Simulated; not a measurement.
## The complex V_Sr-V_O in SrO (Fm-3m) at charge 0

Wanted: the geometry of V_Sr-V_O at charge 0 in SrO (Fm-3m), and the states that it brings. We take a cell of 54 host atoms with 1 Sr and 1 O taken out.

Program: an electronic-structure code. Level of theory: plane-wave PAW DFT, r2SCAN; relaxation and single points of a defect supercell. Results are calculated unless marked as measured.

**1. Set-up**

The cell holds 52 atoms: 26 Sr and 26 O. Cell: a = 10.947 Å, b = 10.947 Å, c = 10.947 Å, α = 60.0°, β = 60.0°, γ = 60.0°. It derives from SrO (space group Fm-3m). Nearest the centre at fractional (0.417, 0.583, 0.583): O29 at 2.88 Å, O33 at 2.88 Å, Sr11 at 2.88 Å, Sr15 at 2.88 Å, O50 at 2.88 Å, O46 at 2.88 Å, Sr32 at 2.88 Å, Sr28 at 2.88 Å.

Structure file:

```xyz
52
Lattice="0.0000 7.7404 7.7404 7.7404 0.0000 7.7404 7.7404 7.7404 0.0000" Properties=species:S:1:pos:R:3 pbc="T T T"
Sr    2.5801    2.5801    2.5801
O     0.0000    0.0000    0.0000
Sr    5.1603    5.1603    2.5801
O     2.5801    2.5801    0.0000
Sr    7.7404    7.7404    2.5801
O     5.1603    5.1603    0.0000
Sr    5.1603    2.5801    5.1603
O     2.5801    0.0000    2.5801
Sr    7.7404    5.1603    5.1603
O     5.1603    2.5801    2.5801
Sr   10.3205    7.7404    5.1603
O     7.7404    5.1603    2.5801
Sr    7.7404    2.5801    7.7404
O     5.1603    0.0000    5.1603
Sr   10.3205    5.1603    7.7404
O     7.7404    2.5801    5.1603
Sr   12.9007    7.7404    7.7404
O    10.3205    5.1603    5.1603
Sr    2.5801    5.1603    5.1603
O     0.0000    2.5801    2.5801
Sr    5.1603    7.7404    5.1603
O     2.5801    5.1603    2.5801
Sr    7.7404   10.3205    5.1603
O     5.1603    7.7404    2.5801
Sr    5.1603    5.1603    7.7404
O     2.5801    2.5801    5.1603
O     5.1603    5.1603    5.1603
Sr   10.3205   10.3205    7.7404
O     7.7404    7.7404    5.1603
Sr    7.7404    5.1603   10.3205
O     5.1603    2.5801    7.7404
Sr   10.3205    7.7404   10.3205
O     7.7404    5.1603    7.7404
Sr   12.9007   10.3205   10.3205
Sr    2.5801    7.7404    7.7404
O     0.0000    5.1603    5.1603
Sr    5.1603   10.3205    7.7404
O     2.5801    7.7404    5.1603
Sr    7.7404   12.9007    7.7404
O     5.1603   10.3205    5.1603
Sr    5.1603    7.7404   10.3205
O     2.5801    5.1603    7.7404
Sr    7.7404   10.3205   10.3205
O     5.1603    7.7404    7.7404
Sr   10.3205   12.9007   10.3205
O     7.7404   10.3205    7.7404
Sr    7.7404    7.7404   12.9007
O     5.1603    5.1603   10.3205
Sr   10.3205   10.3205   12.9007
O     7.7404    7.7404   10.3205
Sr   12.9007   12.9007   12.9007
O    10.3205   10.3205   10.3205
```

Known beforehand: the electronic dielectric constant, 3.86, and the static one, 21.43, computed on the host (DFPT, PBEsol, on the r2SCAN cell), and a cell off the functional's own equilibrium shifts the ionic part.

The cell's shortest repeat is 10.9 Å.

**2. Relaxing the atoms, r2SCAN**

Random displacements of about 0.05 Å break the site symmetry at the start, so that the relaxation can reach a distorted minimum if there is one. Forces are taken at one point at (¼, ¼, ¼).

The input, q0.relax/input.yaml:

```yaml
crystal:
  lattice:
    - [0.0, 2.58013597, 2.58013597]
    - [2.58013597, 0.0, 2.58013597]
    - [2.58013597, 2.58013597, 0.0]
  atoms:
    - { symbol: Sr, position: [0.5, 0.5, 0.5] }
    - { symbol: O, position: [0.0, 0.0, 0.0] }
  supercell: [3, 3, 3]
  defects: [{ vacancy: 26 }, { vacancy: 35 }]
basis:
  ecutwfc: 500
  xc_grid: 2
hamiltonian:
  xc: r2scan
  pseudopotentials: { kind: paw, paw: { folder: soft_1 } }
kpoints:
  mp_grid: { grid: [1, 1, 1], shift: [0.25, 0.25, 0.25] }
scf:
  occupations: { method: fixed }
  max_iter: 80
output:
  forces: true
  charged_corrections:
    epsilon: 3.86
    static_epsilon: 21.43
    defect_position: [0.416667, 0.583333, 0.583333]
relax:
  f_tol: 0.02
  max_steps: 80
  random_displacement: { amplitude: 0.05, seed: 7596 }
checkpoint:
  write: "../q0.relax.run"
  compress: false
  write_wavefunctions: true
  write_every: 100000
```

Run with:

```
> dft run input.yaml --threads 4 --pin off --max-ram 15073MiB --backend cpu --events-out ev --progress --plain --runs-dir out
```

Numbers of over 12 decimals in the logs are rounded to 6 here.

Log:

```text
[... repeated set-up lines and file paths are left out, and long positions are rounded to six places ...]
Engine: dft, aarch64-unknown-linux-gnu
Pseudopotentials: kind: paw
Pseudopotential: Sr, paw, valence charge 10, recommended cutoff 500 eV (meta_gga), soft_1/Sr.paw
Pseudopotential: O, paw, valence charge 6, recommended cutoff 500 eV (meta_gga), soft_1/O.paw
Functional definition: r2SCAN
  parameter k0 = 0.174
  parameter k1 = 0.065
  parameter a1 = 4.9479
  exchange = r2scan_x(k0 = k0, k1 = k1, a1 = a1)
  correlation = r2scan_c
Crystal: 52 atoms, lattice volume = 927.516 Å³
Basis set: ecut = 500 eV, 23505 PW (Γ), exchange–correlation on 160×160×160 points (8 copies of the dense FFT grid, shifted against one another)
Bands: 260, of which v1, the nominal top of the filled ones, is band 208 counted from 1 (207 counted from 0)
Symmetry: 1 space group operations
k-points: 1
Non-local potential: Sr, projectors of the file, l = 0: 3, l = 1: 2, l = 2: 2
Non-local potential: O, projectors of the file, l = 0: 2, l = 1: 2, l = 2: 1
PAW form: soft (Blöchl's): semilocal exchange-correlation on the pseudo side does not see the compensation charge
PAW frozen core: Sr, regenerated for the run's functional (the file was generated under x = pbe(κ = 0.804, μ = 0.219515), c = pbe(β = 0.066725))
PAW frozen core: O, regenerated for the run's functional (the file was generated under x = pbe(κ = 0.804, μ = 0.219515), c = pbe(β = 0.066725))
PAW one-centre angular grid: Sr, 302 points (default); XC on 160 Gauss nodes
PAW one-centre angular grid: O, 302 points (default); XC on 160 Gauss nodes
Initial density: superposition of atomic densities (chi_scale 0.1, normalization cell, long waves kept (reshape's long-wave potential 0.29 eV rms))
Initial wavefunctions: pseudopotential atomic-orbital guess
Functional: x = r2scan, c = r2scan; τ floored in thin density (d = 2e-4 eV/Å³)
SCF iter   1: F=—  HF=-107299.224425 eV  |F-HF|=—  |Δ(HF+E_count)|=         —  Δρ=7.58e-2  dr2=4.56e1  dr2_τ=1.89e0  ethr=3.10e-3  ⟨swp⟩=14.0  Hψ=1816  notcnv=0  defer=50
preconditioner: auto → Resta (q_TF=auto, 2.387 Å⁻¹)  ε∞=3.1  [insulator: Δε(μ)=0.323 eV  Ē_g=15.869 eV  n_scr=180 (ndim 8)  ℏωp=23.3 eV  f_vac=0.003  ε∞_Penn≈3.1]
SCF iter   2: F=—  HF=-107297.867900 eV  |F-HF|=—  |Δ(HF+E_count)|=    1.36e0  Δρ=3.42e-2  dr2=1.48e1  dr2_τ=1.72e0  ethr=3.10e-3  ⟨swp⟩=4.0  Hψ=695  notcnv=0  defer=47
SCF iter   3: F=—  HF=-107296.542012 eV  |F-HF|=—  |Δ(HF+E_count)|=    1.33e0  Δρ=1.66e-2  dr2=3.38e0  dr2_τ=1.36e-1  ethr=3.10e-3  ⟨swp⟩=4.0  Hψ=368  notcnv=0  defer=49
SCF iter   4: F=—  HF=-107297.336315 eV  |F-HF|=—  |Δ(HF+E_count)|=   7.94e-1  Δρ=6.53e-3  dr2=3.50e-1  dr2_τ=4.62e-2  ethr=8.12e-4  ⟨swp⟩=5.0  Hψ=408  notcnv=0  defer=50
SCF iter   5: F=—  HF=-107297.335955 eV  |F-HF|=—  |Δ(HF+E_count)|=   3.60e-4  Δρ=3.30e-3  dr2=1.32e-1  dr2_τ=9.43e-3  ethr=8.40e-5  ⟨swp⟩=4.0  Hψ=725  notcnv=0  defer=49
SCF iter   6: F=—  HF=-107297.323440 eV  |F-HF|=—  |Δ(HF+E_count)|=   1.25e-2  Δρ=1.20e-3  dr2=1.38e-2  dr2_τ=1.23e-3  ethr=3.18e-5  ⟨swp⟩=5.0  Hψ=377  notcnv=0  defer=50
SCF iter   7: F=—  HF=-107297.325103 eV  |F-HF|=—  |Δ(HF+E_count)|=   1.66e-3  Δρ=6.23e-4  dr2=3.88e-3  dr2_τ=3.40e-4  ethr=3.32e-6  ⟨swp⟩=3.0  Hψ=431  notcnv=0  defer=50
SCF iter   8: F=—  HF=-107297.326838 eV  |F-HF|=—  |Δ(HF+E_count)|=   1.74e-3  Δρ=3.31e-4  dr2=1.47e-3  dr2_τ=9.09e-5  ethr=9.34e-7  ⟨swp⟩=3.0  Hψ=378  notcnv=0  defer=50
SCF iter   9: F=—  HF=-107297.326777 eV  |F-HF|=—  |Δ(HF+E_count)|=   6.13e-5  Δρ=6.27e-5  dr2=5.60e-5  dr2_τ=3.04e-6  ethr=3.54e-7  ⟨swp⟩=3.0  Hψ=374  notcnv=0  defer=50
SCF iter  10: F=—  HF=-107297.326797 eV  |F-HF|=—  |Δ(HF+E_count)|=   1.95e-5  Δρ=7.93e-5  dr2=5.42e-5  dr2_τ=5.02e-6  ethr=1.35e-8  ⟨swp⟩=3.0  Hψ=403  notcnv=0  defer=50
SCF iter  11: F=-107297.326788 eV  HF=-107297.326788 eV  |F-HF|=4.18e-8  |Δ(HF+E_count)|=   8.77e-6  Δρ=1.18e-5  dr2=1.24e-6  dr2_τ=1.58e-7  ethr=2.40e-9  ⟨swp⟩=4.0  Hψ=1057  notcnv=0
SCF 1 converged in 11 iterations: F = -107297.326788 eV  dr2 = 1.24e-6
  greatest PAW one-centre occupation: 0.989 electrons in one spin orbital (limit 2), on the Sr atom at site 12 (counted from 0), in its partial waves of l = 0
relax step   1: F+E_penalty+E_count = -107297.32678782 eV  Δ(F+E_penalty+E_count) = +0.000e0 eV  max|allowed force component| = 2.433e0 eV/Å  Δτ_max = 0.0000 Å  (11 SCF iters, dr2 threshold 1.00e-5 eV, accepted)
[... the SCF cycles and remarks between the steps are left out from here to the last step ...]
relax step   2: F+E_penalty+E_count = -107299.90773376 eV  Δ(F+E_penalty+E_count) = -2.581e0 eV  max|allowed force component| = 6.166e-1 eV/Å  Δτ_max = 0.1993 Å  (7 SCF iters, dr2 threshold 1.00e-4 eV, accepted)
relax step   3: F+E_penalty+E_count = -107300.30007275 eV  Δ(F+E_penalty+E_count) = -3.923e-1 eV  max|allowed force component| = 1.027e-1 eV/Å  Δτ_max = 0.1238 Å  (6 SCF iters, dr2 threshold 2.38e-5 eV, accepted)
relax step   4: F+E_penalty+E_count = -107300.30440518 eV  Δ(F+E_penalty+E_count) = -4.332e-3 eV  max|allowed force component| = 8.774e-3 eV/Å  Δτ_max = 0.0122 Å  (6 SCF iters, dr2 threshold 6.59e-7 eV, accepted)
iter 1 solved again at ethr=4.10e-11 eV; its pass at ethr=3.10e-3 eV (dr2=1.71e-7 eV) is discarded
SCF iter   1: F=—  HF=-107300.304405 eV  |F-HF|=—  |Δ(HF+E_count)|=         —  Δρ=4.03e-6  dr2=1.71e-7  dr2_τ=1.08e-8  ethr=4.10e-11  ⟨swp⟩=1.0  Hψ=646  notcnv=0  defer=48
SCF iter   2: F=-107300.304405 eV  HF=-107300.304405 eV  |F-HF|=3.42e-8  |Δ(HF+E_count)|=   3.91e-8  Δρ=2.14e-6  dr2=6.81e-8  dr2_τ=3.67e-9  ethr=2.40e-11  ⟨swp⟩=3.0  Hψ=916  notcnv=0
SCF 5 converged in 2 iterations: F = -107300.304405 eV  dr2 = 6.81e-8
relax step   5: F+E_penalty+E_count = -107300.30440522 eV  Δ(F+E_penalty+E_count) = -3.402e-8 eV  max|allowed force component| = 8.717e-3 eV/Å  Δτ_max = 0.0000 Å  (2 SCF iters, accepted)
NSCF: frozen V_eff on 1 k-points
the band table was solved once a step of the walk had ended and its energy, with any forces and stress, was formed, with the checks that follow a solve (1403 applications of the Hamiltonian). They found nothing against the state; [...]
iter 1 solved again at ethr=1.64e-11 eV; its pass at ethr=3.10e-3 eV (dr2=6.82e-8 eV) is discarded
SCF iter   1: F=—  HF=-107300.304405 eV  |F-HF|=—  |Δ(HF+E_count)|=         —  Δρ=2.15e-6  dr2=6.81e-8  dr2_τ=3.68e-9  ethr=1.64e-11  ⟨swp⟩=1.0  Hψ=721  notcnv=0
SCF iter   2: F=-107300.304405 eV  HF=-107300.304405 eV  |F-HF|=1.87e-8  |Δ(HF+E_count)|=   2.15e-8  Δρ=1.32e-6  dr2=3.42e-8  dr2_τ=8.03e-10  ethr=1.64e-11  ⟨swp⟩=4.0  Hψ=641  notcnv=0
SCF 6 converged in 2 iterations: F = -107300.304405 eV  dr2 = 3.42e-8
NSCF: frozen V_eff on 1 k-points
the band table was solved once a step of the walk had ended and its energy, with any forces and stress, was formed, with the checks that follow a solve (916 applications of the Hamiltonian). They found nothing against the state; [...]
SCF converged after 2 iterations
Free energy (F): -107300.304405 eV
Harris-Foulkes:  -107300.304405 eV  (|F-HF|=1.87e-8)
Internal energy: -107300.304405 eV  (E = F + TS)
E sigma→0 (E₀):  -107300.304405 eV
Fermi energy:    7.257310 eV
--- Per-component energies (eV) ---
  E_band       = -2030.788085
  E_kinetic    = 10546.483608
  E_local      = -25037.373208  (includes V_loc(G=0)·N_el)
  E_nonlocal   = 7390.007143
  E_hartree    = 7059.129343
  E_xc         = -6189.243326
  E_vxc        = -7171.145436  (∫ρ·V_xc dr)
  E_paw        = -74783.636103  (= ΣΔE_a)
  E_vpaw       = -2289.114434  (= ΣTr[D̂ρ^β])
  E_aug_tail   = 0.006945  (compensation charges beyond the density's cutoff)
  E_vtau       = 412.093680  (kinetic-family band-sum trace: ∫τ·v_τ [+ j·A + Jᵃ·Aᵃ] dr)
  E_ewald      = -26281.051398
  E_core_change = -4.627410  (= ΣΔE_core)
  E_smearing   = -0.000000  (= −TS)
  E_closure    = 0.000000  (closes the sum)
  Σ components = -107300.304405   (vs F -107300.304405, Δ=0.00e0)
--- Forces (eV/Å), atoms counted from 1 ---
  atom   1  Sr     0.00109745     0.00081065     0.00073527
  atom   2  O      0.00341693     0.00063069     0.00028080
  [... 6 atoms left out ...]
  atom   9  Sr    -0.00200388    -0.00022480    -0.00051980
  [... 1 atom left out ...]
  atom  11  Sr     0.00276040     0.00078031     0.00126581
  [... 3 atoms left out ...]
  atom  15  Sr     0.00392046     0.00176347    -0.00049683
  [... 2 atoms left out ...]
  atom  18  O     -0.00149176     0.00065882     0.00029548
  [... 9 atoms left out ...]
  atom  28  Sr     0.00103476    -0.00085516    -0.00087884
  atom  29  O     -0.00083705    -0.00052999     0.00195842
  [... 2 atoms left out ...]
  atom  32  Sr     0.00175406     0.00056257    -0.00145767
  atom  33  O     -0.00091559     0.00177835    -0.00046204
  [... 12 atoms left out ...]
  atom  46  O     -0.00020713    -0.00153059     0.00044223
  [... 3 atoms left out ...]
  atom  50  O     -0.00096237     0.00061820    -0.00211079
  [... 2 atoms left out ...]
  max |Σ_I F_I| component: 1.12e-2 eV/Å
--- Band table (eV) ---
  k-point 0: bands = ["-26.5242", "-26.4994", "-26.4965", "-26.4940", [... 252 left out ...] "14.9554", "15.0573", "15.1190", "15.1352"]
--- Relaxed structure (5 steps of the walk, 5 accepted, 0 SCFs on fresh bases) ---
  F+E_penalty+E_count = -107300.30440522 eV   max|allowed force component| = 8.717e-3 eV/Å
  atoms:
    - { symbol: Sr, position: [0.167067, 0.167010, 0.165637] }
    - { symbol: O, position: [0.004133, -0.003209, -0.004509] }
    [... 6 atoms left out ...]
    - { symbol: Sr, position: [0.173439, 0.501086, 0.499752] }
    [... 1 atom left out ...]
    - { symbol: Sr, position: [0.157372, 0.485908, 0.842319] }
    [... 3 atoms left out ...]
    - { symbol: Sr, position: [0.157369, 0.843727, 0.484505] }
    [... 2 atoms left out ...]
    - { symbol: O, position: [0.004523, 0.667809, 0.666422] }
    [... 9 atoms left out ...]
    - { symbol: Sr, position: [0.515069, 0.485887, 0.842339] }
    - { symbol: O, position: [0.317580, 0.323107, 0.682008] }
    [... 2 atoms left out ...]
    - { symbol: Sr, position: [0.515063, 0.843744, 0.484479] }
    - { symbol: O, position: [0.317580, 0.683330, 0.321794] }
    [... 12 atoms left out ...]
    - { symbol: O, position: [0.677813, 0.323117, 0.681996] }
    [... 3 atoms left out ...]
    - { symbol: O, position: [0.677809, 0.683328, 0.321794] }
    [... 2 atoms left out ...]
```

The job ended after 87 s (4 threads of Arm Neoverse V2, shared host; peak memory 2.2 GiB).

Step by step:

| step | energy less that of the first step (eV) | largest force component (eV/Å) |
| --- | --- | --- |
| 1 | 0.0000 | 2.4331 |
| 2 | -2.5809 | 0.6166 |
| 3 | -2.9733 | 0.1027 |
| 4 | -2.9776 | 0.0088 |
| 5 | -2.9776 | 0.0087 |

The atoms that moved most (Å, from the sites as typed, ahead of the random displacement, the mean shift of all atoms taken out):

| atom | dx | dy | dz | length |
| --- | --- | --- | --- | --- |
| O44 | -0.216 | 0.000 | 0.000 | 0.216 |
| O29 | 0.042 | 0.000 | -0.209 | 0.213 |
| O33 | 0.042 | -0.208 | 0.000 | 0.212 |
| O46 | 0.042 | 0.208 | 0.000 | 0.212 |
| O50 | 0.042 | 0.000 | 0.208 | 0.212 |
| Sr32 | -0.037 | -0.001 | 0.190 | 0.193 |
| Sr28 | -0.037 | 0.189 | 0.000 | 0.193 |
| Sr15 | -0.037 | -0.189 | 0.001 | 0.193 |

The largest force component ends at 0.0087 eV/Å, within the tolerance of 0.02 eV/Å. The energy fell by 2.98 eV, counted from the randomly displaced start.

The atoms nearest to the centre after the run:

| atom | distance (Å) |
| --- | --- |
| Sr11 | 3.031 |
| Sr28 | 3.036 |
| Sr15 | 3.041 |
| Sr32 | 3.046 |
| O29 | 3.049 |
| O46 | 3.053 |
| O33 | 3.059 |
| O50 | 3.062 |

(Part 1 of 2 ends here.)

[Logs are printed without paths, hosts, clocks, repeated set-up lines and the standing remarks that a program may print on its own settings, such as how far it seeks lower states.]

[Hosts, paths, dates, database ids (printed as entryN), source tags and the programs' standing remarks are cut or masked in the printed files.]

[A defect's name tells the site on which it was built; relaxed atoms can leave that site.]

[For some hosts the program warned that the k-mesh of the response run may be too coarse for force constants and the static dielectric constant; such warnings are not shown here.]
